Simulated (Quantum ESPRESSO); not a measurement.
# MoP (P-6m2): functionals and potentials for phonons, part 4 of 4

Wanted: the same phonon run on MoP (P-6m2) at several levels.

Quantum ESPRESSO 7.5; DFT LDA, scalar-relativistic, plane waves, PseudoDojo norm-conserving pseudopotentials.

So far. Step 9 (Zone-centre response, PBE, PseudoDojo NC): The acoustic modes at Γ come out as far as 1.1 cm⁻¹ from zero, where they should vanish, a small numerical error. Step 10 (Zone-centre analysis, PBE, PseudoDojo NC): With PBE and PseudoDojo NC the highest optical mode lies at 396 cm⁻¹, -4.4 % from the first level, in a cell 4.5 % larger.

### Step 15. Zone-centre response, PBEsol, PseudoDojo NC

Level of this step: DFT PBEsol, scalar-relativistic, plane waves, PseudoDojo norm-conserving pseudopotentials (Quantum ESPRESSO).

It starts from a fresh copy of the ground state of step 14.

ph.in reads:

```
phonons
&INPUTPH
  prefix       = 'x'
  outdir       = './tmp'
  fildyn       = 'g.dyn'
  tr2_ph       = 1.0d-18
  alpha_mix(1) = 0.4
  nmix_ph      = 8
/
0.000000000000 0.000000000000 0.000000000000
```

The run is started by

```
> OMP_NUM_THREADS=1 mpirun -n 4 ph.x -nk 4 -in ph.in > ph.out
```

Output:

```text
[banners, grids, parts of the stress and lines that vanish by symmetry left out]
[banner, memory and clock lines left out]
Program PHONON v.7.5

[...]
Exchange-correlation= PBESOL
                           (   1   4  10   8   0   0   0)
[...]
kinetic-energy cut-off    =      80.0000  Ry
     charge density cut-off    =     320.0000  Ry
     convergence threshold     =      1.0E-18
[...]
Exchange-correlation= PBESOL
                           (   1   4  10   8   0   0   0)
[...]
q = (   0.0000000   0.0000000   0.0000000 )
     13 Sym.Ops. (with q -> -q+G )
     G cutoff =  297.6764  (  18431 G-vectors)     FFT grid: ( 36, 36, 36)
     number of k points=   189  Marzari-Vanderbilt smearing, width (Ry)=  0.0200
[...]
Mode symmetry, D_3h (-62m) point group:
[...]
Representation #   1 modes #   1   2
[...]
End of self-consistent calculation
     Convergence has been achieved
     Representation #   2 modes #   3   4
[...]
End of self-consistent calculation
     Convergence has been achieved
     Representation #   3 mode #   5
[...]
End of self-consistent calculation
     Convergence has been achieved
     Representation #   4 mode #   6
[...]
End of self-consistent calculation
     Convergence has been achieved
[...]
q = (    0.000000000   0.000000000   0.000000000 )
[...]
freq (    1) =      -0.244834 [THz] =      -8.166791 [cm-1]
     freq (    2) =      -0.244815 [THz] =      -8.166158 [cm-1]
     freq (    3) =      -0.244815 [THz] =      -8.166158 [cm-1]
     freq (    4) =      12.254523 [THz] =     408.766887 [cm-1]
     freq (    5) =      12.254523 [THz] =     408.766887 [cm-1]
     freq (    6) =      12.274185 [THz] =     409.422730 [cm-1]
[...]
Mode symmetry, D_3h (-62m) point group:
     freq (   1-   2) =         -8.2  [cm-1]   --> E'              I+R
     freq (   3-   3) =         -8.2  [cm-1]   --> A''2            I
     freq (   4-   5) =        408.8  [cm-1]   --> E'              I+R
     freq (   6-   6) =        409.4  [cm-1]   --> A''2            I
```

Wall time 7.5 min (4 MPI ranks of Intel Xeon at 2.70GHz, shared host).

This step gave:

- largest acoustic frequency at the zone centre before the sum rule: -8.17 cm⁻¹
- highest optical zone-centre mode (no LO-TO term): 409.4 cm⁻¹
- lowest optical zone-centre mode: 408.8 cm⁻¹

The acoustic modes at Γ come out as far as 8.2 cm⁻¹ from zero, where they should vanish, a small numerical error.

### Step 16. Zone-centre analysis, PBEsol, PseudoDojo NC

dynmat.in reads:

```
&INPUT
  fildyn = 'g.dyn'
  asr    = 'crystal'
  fileig = 'dynmat.eig'
/
```

The run is started by

```
> dynmat.x -in dynmat.in > dynmat.out
```

Output:

```text
[banner, memory and clock lines left out]
Program DYNMAT v.7.5

     Reading Dynamical Matrix from file g.dyn
     ...Force constants read
     ...epsilon and Z* not read (not found on file)
     Acoustic Sum Rule: || Z*(ASR) - Z*(orig)|| =    0.000000E+00
     Acoustic Sum Rule: ||dyn(ASR) - dyn(orig)||=    7.460293E-04
     A direction for q was not specified:TO-LO splitting will be absent

     Polarizability (A^3 units)
     multiply by 1.000000 for Clausius-Mossotti correction
         0.000000    0.000000    0.000000
         0.000000    0.000000    0.000000
         0.000000    0.000000    0.000000

     IR activities are in (D/A)^2/amu units

# mode   [cm-1]    [THz]      IR
    1     -0.00   -0.0000    0.0000
    2     -0.00   -0.0000    0.0000
    3      0.00    0.0000    0.0000
    4    408.72   12.2532    0.0000
    5    408.72   12.2532    0.0000
    6    409.38   12.2729    0.0000
```

Run time: 0.71 s. Hardware: 1 thread.

Read from the output:

```
lowest optical zone-centre mode : 408.7 cm⁻¹
```

Unit eigenvectors of the mass-weighted matrix after the sum rule; no LO-TO term. Modes at Γ, with each element's share of the kinetic energy:

| mode | frequency (cm⁻¹) | Mo % | P % |
| --- | --- | --- | --- |
| 1 | 0.0 | 76 | 24 |
| 2 | 0.0 | 76 | 24 |
| 3 | 0.0 | 76 | 24 |
| 4 | 408.7 | 24 | 76 |
| 5 | 408.7 | 24 | 76 |
| 6 | 409.4 | 24 | 76 |

With PBEsol and PseudoDojo NC the highest optical mode lies at 409 cm⁻¹, -1.1 % from the first level, in a cell 1.6 % larger.

### Step 17. A frozen mode, PBEsol, PseudoDojo NC

The atoms are moved along one mode, by 0.015 Å at most in any Cartesian component, and the restoring forces give its frequency without the response code: a check of the response kernel of this functional.

frozen.in reads:

```
&CONTROL
  calculation = 'scf'
  prefix      = 'x'
  outdir      = './tmp'
  pseudo_dir  = './pseudo'
  tprnfor     = .true.
/
&SYSTEM
  ibrav       = 4
  celldm(1)   = 6.06006171
  celldm(3)   = 0.98972722
  nat         = 2
  ntyp        = 2
  ecutwfc     = 80.0
  occupations = 'smearing'
  smearing    = 'mv'
  degauss     = 0.02
/
&ELECTRONS
  conv_thr         = 1.0d-11
  mixing_beta      = 0.7
  electron_maxstep = 100
/
ATOMIC_SPECIES
 Mo     95.9500  Mo.upf
 P      30.9738  P.upf
ATOMIC_POSITIONS crystal
 Mo     0.000000000   0.000000000  -0.001525561
 P      0.333333333   0.666666667   0.504726042
K_POINTS automatic
 15 15 12 0 0 0
```

The run is started by

```
> OMP_NUM_THREADS=1 mpirun -n 4 pw.x -nk 4 -in frozen.in > frozen.out
```

Output:

```text
[banners, grids, parts of the stress and lines that vanish by symmetry left out]
[banner, memory and clock lines left out]
Program PWSCF v.7.5

[...]
kinetic-energy cutoff     =      80.0000  Ry
     charge density cutoff     =     320.0000  Ry
     scf convergence threshold =      1.0E-11
[...]
Exchange-correlation= PBESOL
                           (   1   4  10   8   0   0   0)
[...]
6 Sym. Ops. (no inversion) found
[...]
number of k points=   284  Marzari-Vanderbilt smearing, width (Ry)=  0.0200
[...]
End of self-consistent calculation
[...]
the Fermi energy is    17.6056 ev
!    total energy              =    -154.50637257 Ry
[...]
convergence has been achieved in  11 iterations
[...]
atom    1 type  1   force =     0.00000000   -0.00000000    0.01113987
     atom    2 type  2   force =     0.00000000    0.00000000   -0.01113987
     Total force =     0.015754     Total SCF correction =     0.000001

     XML data file, charge density, pseudopotentials, collected wavefunctions
```

Run time: 38 s. Hardware: 4 MPI ranks.

Numbers from this step:

* frequency from the forces: 409.4 cm⁻¹
* frequency from linear response: 409.4 cm⁻¹

The forces give 409.4 cm⁻¹ against 409.4 cm⁻¹ from linear response after the sum rule.

### Step 18. The ladder

Crystal sum rule. Levels:

```
functional                  potentials  ecutwfc (Ry)    k mesh  volume (Å³/atom)  pressure (GPa)  gap (eV)  optical mode 1 (cm⁻¹)  optical mode 2 (cm⁻¹)  optical mode 3 (cm⁻¹)  mean ε∞  CPU time (s)
       LDA  PseudoDojo norm-conserving            80  15x15x12             13.92           -0.01         0                  413.5                  413.5                  413.9        –          1370
       PBE  PseudoDojo norm-conserving            80  15x15x12             14.54           -0.01         0                  391.1                  395.6                  395.6        –          1577
    PBEsol  PseudoDojo norm-conserving            80  15x15x12             14.13               0         0                  408.7                  408.7                  409.4        –          1940
```

### Step 19. Summary of results

```yaml
space_group_after_relaxation: P-6m2
volume_per_atom: 13.9 Å³
highest_optical_zone_centre_mode_no_lo_to_term: 413.9 cm⁻¹
lowest_optical_zone_centre_mode: 413.5 cm⁻¹
imaginary_optical_modes_at_the_zone_centre_first_level_no_q_mesh_in_this_session: none
highest_listed_optical_mode_lda_with_pseudodojo_nc: 413.9 cm⁻¹
highest_listed_optical_mode_pbe_with_pseudodojo_nc: 395.6 cm⁻¹
highest_listed_optical_mode_pbesol_with_pseudodojo_nc: 409.4 cm⁻¹
```

Counted from their means, the levels span 4.4 % in volume and 4.5 % in the highest listed mode. Levels with a larger cell give a softer mode. At the LDA level the optical modes of MoP (P-6m2) at the zone centre lie at 414 cm⁻¹. These are harmonic frequencies at zero temperature: anharmonic shifts and linewidths and thermal expansion are left out. In a metal the frequencies hang on the k mesh and the smearing, most of all near Kohn anomalies. The runs are without spin polarisation, although the cell has an odd electron count or an open d or f shell, so a magnetic state was not tested.

[Host names and launcher messages were left out of these logs when they were recorded.]

[Logs are printed without paths, hosts, clocks, repeated set-up lines and the standing remarks that a program may print on its own settings, such as how far it seeks lower states.]

[Hosts, paths, dates, database ids (printed as entryN), source tags and the programs' standing remarks are cut or masked in the printed files.]
